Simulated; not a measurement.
# Angle-resolved view of the (111) face of fcc Al (6-atom slab)

How far below the vacuum do the levels of the (111) face of fcc Al (6-atom slab) lie, and where along the normal do they sit?

From the literature, measured:
- Work function, clean Al(111): 4.24 eV (quoted literature experimental value). Quoted in “Microstructure, Corrosion and Mechanical Properties of TiC Particles/Al-5Mg Composite Fillers for Tungsten Arc Welding of 5083 Aluminum Alloy”, 2019, pmc:6766326.

Method: DFT, PBEsol, plane-wave PAW, scalar-relativistic; PAW set soft_1.

Most raw output is cut from this account.

## (1) The structure

The cell holds 6 atoms: 6 Al. Cell: a = 2.864 Å, b = 2.864 Å, c = 27.690 Å, α = 90.0°, β = 90.0°, γ = 60.0°. It derives from Al. How the cell was made: stoichiometric; both faces alike. Regions: L1, 1 atom (1 Al); L2, 1 atom (1 Al); L3, 1 atom (1 Al); mid, 1 atom (1 Al); rest, 2 atoms (2 Al). Vacuum lies along c.

## (2) Relaxing the atoms

Levels and vacuum steps follow bond lengths, so the atoms are relaxed first. 2 atoms are held to stand for the bulk.

input.yaml

```yaml
crystal:
  lattice:
    - [2.8635066922, 0.0, 0.0]
    - [1.4317533461, 2.4798695393, 0.0]
    - [0.0, 0.0, 27.6902171181]
  atoms:
    - { symbol: Al, position: [0.0, 0.0, 0.7110893] }
    - { symbol: Al, position: [0.333333333, 0.333333333, 0.62665358] }
    - { symbol: Al, position: [0.666666667, 0.666666667, 0.54221786] }
    - { symbol: Al, position: [0.0, 0.0, 0.45778214] }
    - { symbol: Al, position: [0.333333333, 0.333333333, 0.37334642] }
    - { symbol: Al, position: [0.666666667, 0.666666667, 0.2889107] }
kpoints:
  mp_grid: { grid: [12, 12, 1] }
scf:
  occupations: { method: fermi_dirac, width: 0.05 }
  n_extra_bands: 8
hamiltonian:
  xc: pbesol
  pseudopotentials: { kind: paw, paw: { folder: soft_1 }, xc_functional: pbe }
output:
  forces: true
  write_potential: true
  volumetric_format: []
relax:
  f_tol: 0.03
  max_steps: 45
  constraints: [{ sites: [2, 3] }]
```

Started as:

```
> dft run input.yaml --threads 8 --pin off --max-ram 22528MiB --backend cpu --events-out ev --progress --plain --runs-dir out
```

Elapsed: 2 s, on 8 threads of Arm Neoverse V1, shared host; peak memory 0.57 GiB; 13 s of CPU time.

Relaxation path:

```csv
step,energy less that of the first step (eV),largest force component (eV/Å)
1,0.0000,0.1197
2,-0.0059,0.0542
3,-0.0079,0.0051
```

The run keeps the 12 symmetry operations that it works with, so distortions that break them were not tested.

The atoms that moved most (Å):

```csv
atom,dx,dy,dz,length
Al1,0.000,0.000,-0.060,0.060
Al6,0.000,0.000,0.060,0.060
Al2,0.000,0.000,-0.053,0.053
Al5,0.000,0.000,0.053,0.053
```

This step gave:

| Quantity | Value |
| --- | --- |
| free energy | -3146.4558 eV |
| energy at zero smearing | -3146.4412 eV |
| smearing term TS | 0.02913 eV |
| Fermi energy | 1.862 eV |
| symmetry operations | 12 |
| work function, upper face | 4.207 eV |
| work function, lower face | 4.207 eV |

The relaxation ends 1.3 meV an atom lower, with a largest force component of 0.0051 eV/Å on the free atoms.

## (3) Layer-resolved bands, DOS and potential

The main run: bands along the zone's path, each state's share in the top and middle regions, the DOS and the planar potential.

input.yaml

```yaml
crystal:
  lattice:
    - [2.8635066922, 0.0, 0.0]
    - [1.4317533461, 2.4798695393, 0.0]
    - [0.0, 0.0, 27.6902171181]
  atoms:
    - { symbol: Al, position: [0.0, 0.0, 0.7089046576] }
    - { symbol: Al, position: [0.3333333333, 0.3333333333, 0.6247422607] }
    - { symbol: Al, position: [0.6666666667, 0.6666666667, 0.54221786] }
    - { symbol: Al, position: [0.0, 0.0, 0.45778214] }
    - { symbol: Al, position: [0.3333333333, 0.3333333333, 0.3752577393] }
    - { symbol: Al, position: [0.6666666667, 0.6666666667, 0.2910953424] }
kpoints:
  mp_grid: { grid: [18, 18, 1] }
scf:
  occupations: { method: fermi_dirac, width: 0.05 }
  n_extra_bands: 8
hamiltonian:
  xc: pbesol
  pseudopotentials: { kind: paw, paw: { folder: soft_1 }, xc_functional: pbe }
output:
  forces: true
  write_potential: true
  volumetric_format: []
  dos:
    projected: true
    de: 0.05
    e_range: [-30, 12]
    method: { smearing: { sigma: 0.15, scheme: gaussian } }
  eigenstates:
    kpoints:
      - [-0.33333333, 0.33333333, 0.0]
      - [-0.36666667, 0.31666667, 0.0]
      - [-0.4, 0.3, 0.0]
      - [-0.43333333, 0.28333333, 0.0]
      - [-0.46666667, 0.26666667, 0.0]
      - [0.5, 0.25, 0.0]
      # [... 40 more points ...]
      - [-0.36666667, 0.26666667, 0.0]
      - [-0.35, 0.3, 0.0]
    e_range: [-8.0, 4.0]
    unfold:
      supercell_matrix: [[1, 0, 0], [0, 1, 0], [0, 0, 1]]
      layers:
        axis: 3
        edges: [0.14664, 0.41652, 0.41662, 0.58338, 0.58348, 0.85336]
```

Run time: 2.7 s. Hardware: 8 threads; peak memory 0.62 GiB.

This step gave:

- free energy: -3146.4295 eV
- energy at zero smearing: -3146.4179 eV
- smearing term TS: 0.02328 eV
- Fermi energy: 1.942 eV
- zero of energy: Fermi level
- share of occupied states in no projected shell: 0.0152 of the occupied states in the window
- DOS at the Fermi level: 2.807 states/eV/cell
- work function, upper face: 4.137 eV
- work function, lower face: 4.137 eV

A(k,E), total over k along the path and E. Zero: Fermi level.

Ten even steps from '0' (0.03 eV⁻¹) to '9' (4.34 eV⁻¹), each cell a mean:
```
244356320000000001222224554463
354455112000000012333222113532
545564001210001210233122124334
434763100022222100132224555345
124551210000000000233332211421
345630020000000002123331112653
555621002100000121014332235545
457412000221112210023324442265
877211100012221000122322111367
784120110000000001202332223458
972111021000000012012333333368
932101102200000120021344334559
532110200122222200111244455476
232120120001110001101155545751
022211012000000011011135567610
023211101210001210021236775100
003220210122222100201224421000
002211120000100002112231000000
001222112100000021021220000000
000321201210001210212310000000
000132120012222001122200000000
000022212000000011123100000000
```
Columns: k along the path (Å⁻¹) from 0 to 3.46; rows upwards: E (eV) from -7.7 to 2.13.

A(k,E), top over k along the path and E. Zero: Fermi level.

Values in eV⁻¹, 12 rows by 16 columns, each cell a mean:
```
0.55 0.62 0.86 0.48 0.22 0.07 0.09 0.08 0.11 0.38 0.44 0.40 0.51 0.56 0.75 0.60
0.75 0.84 0.86 0.16 0.19 0.32 0.25 0.29 0.29 0.17 0.55 0.35 0.42 0.51 0.63 0.71
0.43 0.81 0.58 0.29 0.09 0.09 0.16 0.12 0.06 0.22 0.47 0.51 0.45 0.35 0.52 0.46
0.82 0.90 0.36 0.10 0.30 0.14 0.07 0.09 0.26 0.20 0.35 0.54 0.41 0.51 0.78 0.80
1.01 0.79 0.22 0.22 0.08 0.27 0.33 0.32 0.15 0.10 0.34 0.50 0.48 0.40 0.42 0.97
1.25 0.37 0.25 0.20 0.19 0.06 0.06 0.06 0.09 0.27 0.21 0.54 0.47 0.52 0.58 1.10
0.78 0.30 0.20 0.23 0.21 0.29 0.19 0.24 0.30 0.15 0.24 0.46 0.60 0.63 0.78 1.04
0.33 0.33 0.25 0.19 0.20 0.12 0.22 0.17 0.11 0.27 0.19 0.33 0.78 0.84 0.95 0.34
0.13 0.40 0.25 0.23 0.21 0.28 0.17 0.22 0.30 0.14 0.26 0.32 0.81 0.82 0.32 0.06
0.04 0.37 0.31 0.23 0.19 0.13 0.24 0.18 0.10 0.28 0.24 0.38 0.27 0.12 0.05 0.03
0.02 0.18 0.38 0.26 0.25 0.26 0.14 0.19 0.31 0.19 0.31 0.40 0.07 0.04 0.02 0.02
0.01 0.04 0.38 0.28 0.23 0.14 0.27 0.21 0.14 0.27 0.36 0.23 0.02 0.02 0.01 0.01
```
Columns: k along the path (Å⁻¹) from 0 to 3.46; rows upwards: E (eV) from -7.7 to 2.13.

A(k,E), middle over k along the path and E. Zero: Fermi level.

Values in eV⁻¹, 12 rows by 16 columns, each cell a mean:
```
0.47 0.50 0.70 0.52 0.15 0.04 0.05 0.04 0.08 0.33 0.42 0.31 0.39 0.53 0.55 0.52
0.62 0.81 0.82 0.16 0.14 0.22 0.18 0.20 0.21 0.18 0.47 0.29 0.34 0.44 0.60 0.59
0.36 0.60 0.69 0.22 0.06 0.06 0.11 0.08 0.04 0.17 0.42 0.44 0.38 0.30 0.59 0.36
0.63 0.88 0.43 0.08 0.21 0.10 0.05 0.06 0.18 0.15 0.36 0.46 0.33 0.40 0.67 0.62
1.05 1.02 0.21 0.18 0.06 0.18 0.23 0.22 0.11 0.08 0.35 0.41 0.36 0.29 0.39 1.09
1.25 0.40 0.21 0.16 0.15 0.04 0.04 0.04 0.07 0.22 0.19 0.55 0.41 0.49 0.60 1.04
1.07 0.29 0.16 0.19 0.17 0.23 0.15 0.19 0.24 0.12 0.20 0.49 0.61 0.65 0.71 1.20
0.42 0.33 0.20 0.16 0.17 0.10 0.17 0.13 0.09 0.22 0.15 0.36 0.73 0.66 0.99 0.62
0.22 0.38 0.24 0.17 0.18 0.23 0.14 0.19 0.25 0.11 0.20 0.32 0.95 1.19 0.60 0.09
0.05 0.42 0.31 0.19 0.14 0.10 0.20 0.15 0.08 0.21 0.23 0.34 0.42 0.20 0.08 0.04
0.02 0.28 0.33 0.26 0.18 0.19 0.10 0.14 0.22 0.17 0.30 0.44 0.11 0.05 0.03 0.02
0.01 0.06 0.42 0.28 0.23 0.10 0.19 0.15 0.12 0.27 0.31 0.33 0.03 0.02 0.02 0.01
```
Columns: k along the path (Å⁻¹) from 0 to 3.46; rows upwards: E (eV) from -7.7 to 2.13.

Peaks of A(k,E) at the labelled points: for each region the eleven nearest the zero at most, each over 6 % of that point's highest, and the highest may be left out; weight and spread sum the levels within three half widths or 0.3 eV, so near peaks share levels. Peaks of the spectral function, the first 40 of 57 rows:

```csv
point,weight on,E (eV),A (1/eV),weight near the peak,rms spread of levels (eV)
K,total,-3.18,5.707,6,0.238
K,total,-2.74,5.56,6,0.238
K,total,-1.86,4.697,4,0.245
K,total,-1.4,2.701,3,0.216
K,total,-0.68,3.594,2,0
K,total,0.82,3.886,3,0.136
K,top,-3.16,1.401,1.867,0.226
K,top,-2.74,2.103,1.867,0.226
K,top,-1.88,1.507,1.282,0.246
K,top,-1.4,0.832,0.876,0.216
K,top,-0.68,1.339,0.758,0
K,top,0.82,1.41,1.065,0.133
K,middle,-3.18,2.929,2.262,0.205
K,middle,-1.84,1.701,1.436,0.237
K,middle,-1.4,1.035,1.247,0.217
K,middle,-0.68,0.915,0.483,0
K,middle,0.82,1.064,0.868,0.142
Γ,total,-7.08,1.621,1,0
Γ,total,-5.36,1.64,1,0
Γ,total,-3.66,1.638,1,0
Γ,total,-1.52,1.63,1,0
Γ,total,0.58,1.637,1,0
Γ,top,-7.08,0.6,0.37,0
Γ,top,-5.36,0.576,0.351,0
Γ,top,-3.66,0.586,0.357,0
Γ,top,-1.52,0.607,0.373,0
Γ,top,0.58,0.602,0.368,0
Γ,middle,-7.08,0.42,0.259,0
Γ,middle,-5.36,0.488,0.298,0
Γ,middle,-3.66,0.465,0.284,0
Γ,middle,-1.52,0.414,0.254,0
Γ,middle,0.58,0.423,0.26,0
M,total,-5.06,3.775,4,0.24
M,total,-4.62,3.823,4,0.24
M,total,-3.78,3.347,2,0.058
M,total,-3,2.129,2,0.259
M,total,-2.48,2.021,2,0.259
M,total,-1.28,2.343,2,0.14
M,total,-1.1,2.336,2,0.14
M,total,0.48,3.244,2,0.029
```

The DOS has structure finer than the step of the table below, so its rows give means over 0.5 eV, whole bins alone (the curve runs from -12.8 to 2.02 eV). Peaks (eV: height): total -4.97: 2.44, -3.08: 2.76, -1.38: 2.65, -0.57: 3.59, -0.07: 2.94, 1.02: 3.16, 1.73: 3.16; Al 3p -4.97: 1.59, -3.08: 2.05, -1.98: 1.86, -1.38: 1.79, -0.57: 2.32, -0.07: 1.97, 1.73: 2.10; Al 3s -5.08: 0.853, -4.38: 0.779, -3.88: 0.729, -1.07: 0.832, -0.57: 1.12, -0.07: 0.825, 1.02: 0.954.

The DOS by E, zero at the Fermi level; means over each step; values in states/eV/cell:

```csv
E (eV),total,Al 3p,Al 3s
-12.0,0,0,0
-11.5,2.5e-4,3.4e-5,2.2e-4
-11.0,0.127,0.0275,0.0993
-10.5,0.428,0.165,0.263
-10.0,0.605,0.306,0.298
-9.5,0.814,0.464,0.349
-9.0,0.938,0.578,0.359
-8.5,1.05,0.663,0.385
-8.0,1.20,0.778,0.423
-7.5,1.32,0.876,0.438
-7.0,1.42,0.926,0.487
-6.5,1.54,1.01,0.518
-6.0,1.60,1.07,0.521
-5.5,1.51,0.991,0.509
-5.0,2.12,1.36,0.746
-4.5,1.73,1.13,0.589
-4.0,2.08,1.41,0.651
-3.5,1.98,1.37,0.581
-3.0,2.49,1.84,0.616
-2.5,2.11,1.57,0.509
-2.0,2.26,1.72,0.499
-1.5,2.31,1.57,0.680
-1.0,2.15,1.38,0.696
-0.5,2.84,1.86,0.860
0.0,2.64,1.79,0.715
0.5,2.31,1.50,0.679
1.0,3.02,1.91,0.900
1.5,2.96,1.92,0.806
```

Sums over each group's atoms; a table of it gives point samples, which can step over narrow peaks. Table of DOS of the group by E, zero at the Fermi level; 7 of 10 lines; values in states/eV:

```csv
E (eV),other layers: Al 3p,layer 2: Al 3p,layer 3: Al 3p,middle: Al 3p,layer 1: Al 3p,other layers: Al 3s,layer 1: Al 3s
-12,0,0,0,0,0,0,0
-11,0.00795,0.00452,0.00373,0.00373,0.00344,0.0223,0.00504
-10,0.0865,0.0532,0.0757,0.0757,0.0333,0.102,0.0297
-9,0.190,0.125,0.119,0.119,0.0655,0.128,0.0546
-8,0.240,0.159,0.129,0.129,0.0814,0.130,0.0791
-7,0.305,0.179,0.168,0.168,0.126,0.182,0.106
-6,0.356,0.194,0.186,0.186,0.162,0.192,0.107
-5,0.490,0.246,0.241,0.241,0.244,0.277,0.155
-4,0.494,0.243,0.235,0.235,0.251,0.230,0.125
-3,0.593,0.286,0.322,0.322,0.307,0.200,0.112
-2,0.603,0.273,0.295,0.295,0.330,0.166,0.0878
-1,0.469,0.208,0.197,0.197,0.261,0.232,0.132
0,0.629,0.296,0.274,0.274,0.334,0.247,0.126
1,0.666,0.284,0.295,0.295,0.381,0.322,0.171
```

This run's widths, added to any smearing of the DOS itself: Gaussian 0.15 eV, Lorentzian 0.05 eV plus 0.03 an eV of depth. Intensity against binding energy, zero at the Fermi level; values in % of the maximum within 13 eV:

```csv
binding energy (eV),21.2 eV,60 eV,1486.7 eV,5950 eV
-1.0,0.961,0.967,0.960,0.952
-0.5,1.83,1.86,1.82,1.80
0.0,41.5,43.4,41.5,40.9
0.5,95.7,95.9,95.6,95.4
1.0,71.5,70.7,71.4,71.5
1.5,69.7,69.6,69.6,69.0
2.0,58.1,68.5,56.5,53.2
2.5,55.8,61.7,55.4,53.3
3.0,66.8,72.3,66.0,63.7
3.5,62.4,63.3,61.6,60.7
4.0,66.2,65.0,66.1,65.9
4.5,58.8,54.4,59.3,59.8
5.0,71.4,66.0,71.7,72.4
5.5,51.7,46.7,52.2,52.6
6.0,52.6,49.0,52.6,52.6
6.5,51.3,46.0,51.5,51.8
7.0,47.9,42.9,48.0,48.3
7.5,42.6,37.8,43.2,43.5
8.0,40.0,34.4,40.7,41.3
8.5,36.4,30.3,37.2,38.1
9.0,33.3,26.2,34.6,35.8
9.5,30.4,22.2,32.1,33.6
10.0,24.7,16.2,26.7,28.6
10.5,19.1,11.0,21.3,23.2
11.0,8.59,4.58,9.79,10.8
11.5,-,1.50,2.61,2.82
12.0,-,0.871,1.36,1.44
12.5,-,0.615,0.902,0.951
```

Maxima picked by a test of local sharpness, so broad peaks and shoulders can be missing; peaks within 0.45 eV of a curve's cut are left out. Valence peaks, by row, the first 40 of 54 rows:

```csv
photon energy (eV),binding energy (eV),height (% of the maximum within 13 eV),main shell,its share (%)
21.2,8.2,42.11,Al 3s,83.95
21.2,7.5,42.67,Al 3s,82.5
21.2,6.8,52.22,Al 3s,83.12
21.2,6.55,51.3,Al 3s,82.91
21.2,5.85,53.64,Al 3s,81.95
21.2,5,72,Al 3s,82.94
21.2,4.35,65.18,Al 3s,81.79
21.2,3.95,67.23,Al 3s,80.43
21.2,3.5,62.55,Al 3s,79.5
21.2,3.05,67.32,Al 3s,75.46
21.2,2.05,58.68,Al 3s,72.74
21.2,1.15,79.99,Al 3s,80.84
21.2,0.55,100,Al 3s,80.72
21.2,0.15,69.9,Al 3s,77.1
60,8.15,35.55,Al 3s,52.56
60,7.55,37.95,Al 3p,50.52
60,6.8,46.95,Al 3s,51.1
60,5.85,50.43,Al 3p,51.82
60,5,66.65,Al 3p,51.35
60,3.95,66.04,Al 3p,56.3
60,3.05,73.19,Al 3p,63.46
60,2.75,72.8,Al 3p,66.64
60,2,68.78,Al 3p,67.94
60,1.15,80.96,Al 3p,55.63
60,0.55,100,Al 3p,56.95
60,0.15,74.81,Al 3p,63.26
1487,8.95,34.9,Al 3s,89.5
1487,8.2,42.96,Al 3s,88.54
1487,7.45,43.24,Al 3s,87.5
1487,6.8,52.28,Al 3s,87.87
1487,5.8,53.44,Al 3s,87.13
1487,5,72.31,Al 3s,88.03
1487,4.35,65.91,Al 3s,87.22
1487,3.95,67.2,Al 3s,86.26
1487,3.5,61.81,Al 3s,85.44
1487,3.05,66.41,Al 3s,82.51
1487,2.05,57.03,Al 3s,80.42
1487,1.15,79.06,Al 3s,86.58
1487,0.55,100,Al 3s,86.66
1487,0.15,69.73,Al 3s,84.15
```

The planar mean, electrostatic potential oscillates, so the rows of the table below give means over windows of 1.15 Å about each position, cut where the curve ends. Its maxima inside the range that stand out by 2 % of the span (Å: eV): 8.1: -5.43, 9.2: -0.430, 10.4: -5.52, 11.5: -0.675, 12.7: -5.50, 13.8: -0.398, 15.0: -5.50, 16.2: -0.675, 17.3: -5.52, 18.5: -0.430, 19.6: -5.43. Its minima: 7.6: -6.05, 8.4: -6.11, 10.1: -6.14, 10.7: -6.12, 12.3: -6.12, 13.0: -6.14, 14.7: -6.14, 15.4: -6.12, 17.0: -6.12, 17.6: -6.14, 19.3: -6.11, 20.0: -6.05.

From the Fermi level. The planar mean, electrostatic potential by z; means over each step:

```csv
z (Å),"planar mean, electrostatic potential (eV)"
0.57,4.14
1.72,4.14
2.88,4.14
4.02,4.13
5.17,4.09
6.33,3.18
7.47,-3.71
8.62,-4.16
9.77,-3.94
10.92,-4.35
12.07,-4.08
13.22,-4.23
14.37,-3.83
15.52,-4.46
16.67,-3.98
17.82,-4.34
18.97,-3.77
20.12,-4.21
21.27,2.93
22.42,4.07
23.57,4.13
24.72,4.14
25.87,4.14
27.02,4.14
```

Shapes are the site's partial DOS without matrix elements, which overweights lines from ligand s bands. Intensity against emission energy less the core level's binding energy, zero at the Fermi level; read off at these points; values in % of the unpolarised maximum:

```csv
emission energy less the core level's binding energy (eV),Al K-beta,"Al K-beta, E along x","Al K-beta, E along y","Al K-beta, E along z","Al L2,3"
-12.50,1.83,1.88,1.88,1.74,0.980
-12.00,2.44,2.50,2.50,2.32,1.55
-11.50,3.65,3.72,3.72,3.52,3.55
-11.00,6.63,6.72,6.72,6.44,13.4
-10.50,12.5,12.7,12.7,12.0,27.7
-10.00,19.6,20.2,20.2,18.4,34.2
-9.50,27.0,27.6,27.6,25.8,39.1
-9.00,33.7,34.7,34.7,31.8,42.0
-8.50,40.2,41.1,41.1,38.5,46.0
-8.00,45.9,47.1,47.1,43.5,49.6
-7.50,50.3,52.7,52.7,45.6,50.9
-7.00,55.4,57.4,57.4,51.4,57.0
-6.50,60.1,62.5,62.5,55.2,61.2
-6.00,63.2,67.2,67.2,55.3,61.9
-5.50,66.1,71.1,71.1,56.1,65.0
-5.00,72.1,77.8,77.8,60.7,79.8
-4.50,74.7,81.5,81.5,61.1,73.0
-4.00,82.1,89.2,89.2,67.9,76.7
-3.50,88.5,90.5,90.5,84.6,71.6
-3.00,99.0,100,100,96.7,72.4
-2.88,99.9,101,101,97.6,71.8
-2.50,97.0,97.7,97.7,95.4,63.0
-2.00,96.4,96.9,96.9,95.3,61.4
-1.50,94.3,89.5,89.5,104,80.3
-1.18,91.7,82.6,82.6,109,88.9
-1.00,89.8,80.1,80.1,109,87.3
-0.50,90.3,84.1,84.1,99.6,98.9
0.00,55.7,49.7,49.7,59.1,46.1
0.50,16.5,14.6,14.6,17.2,2.13
1.00,7.04,6.53,6.53,7.40,0.570
```

Sums over each group's atoms; left-over states aren't shared out by site. Site centres, by row:

```csv
group,element,shell,occupied states,centre of occupied part (eV),centre up to the window's top (eV)
layer 1,Al,3s,1.019,-4.456,-3.28
layer 1,Al,3p,1.928,-3.603,-2.277
layer 2,Al,3s,0.9172,-4.809,-3.441
layer 2,Al,3p,2.036,-4.321,-3.105
layer 3,Al,3s,0.9256,-4.733,-3.485
layer 3,Al,3p,2.035,-4.3,-3.137
middle,Al,3s,0.9256,-4.733,-3.485
middle,Al,3p,2.035,-4.3,-3.137
other layers,Al,3s,1.936,-4.624,-3.358
other layers,Al,3p,3.964,-3.972,-2.687
```

The spectra weight each projected shell by its atomic cross section (Dirac–Hartree–Slater) and angular factor, for linear light with the analyser at 0° from the polarisation. Broadening, on top of any smearing of the DOS itself: a Gaussian of 0.15 eV and a Lorentzian of 0.05 eV plus 0.03 times the binding energy (full widths), Fermi edge at 300 K. Each atom is damped by exp[−depth/(λ cos θ)], θ = 60° from the normal, λ from the universal curve. Curves are cut 10 eV under the photon energy, above any shell that the free atom's threshold puts out of reach, or at the lower edge of the window: 11.2 eV at 21.2 eV, 12.8 eV at 60 eV, 12.8 eV at 1486.7 eV and 12.8 eV at 5950 eV. Dipole terms alone, which is rough above 3 keV; no background, satellites or final-state effects.

Share of each shell in the spectrum's area (%), by photon energy:

```csv
shell,21.2 eV,60 eV,1486.7 eV,5950 eV
Al 3s,81.0,44.8,86.7,97.1
Al 3p,19.0,55.2,13.3,2.9
```

Cross sections used, in Mb an electron:

```csv
shell,21.2 eV,60 eV,1486.7 eV,5950 eV
Al 3s,0.15,0.11,3.5e-4,1.0e-5
Al 3p,0.070,0.084,4.0e-5,3.1e-7
```

(Continued in part 2 of 2.)

[Logs are printed without paths, hosts, clocks, repeated set-up lines and the standing remarks that a program may print on its own settings, such as how far it seeks lower states.]

[Hosts, paths, dates, database ids (printed as entryN), source tags and the programs' standing remarks are cut or masked in the printed files.]

[Maps of the electrostatic potential energy from the program leave out the sawtooth potential of an applied field or a dipole correction, so their vacuum need not be flat; work functions include it.]
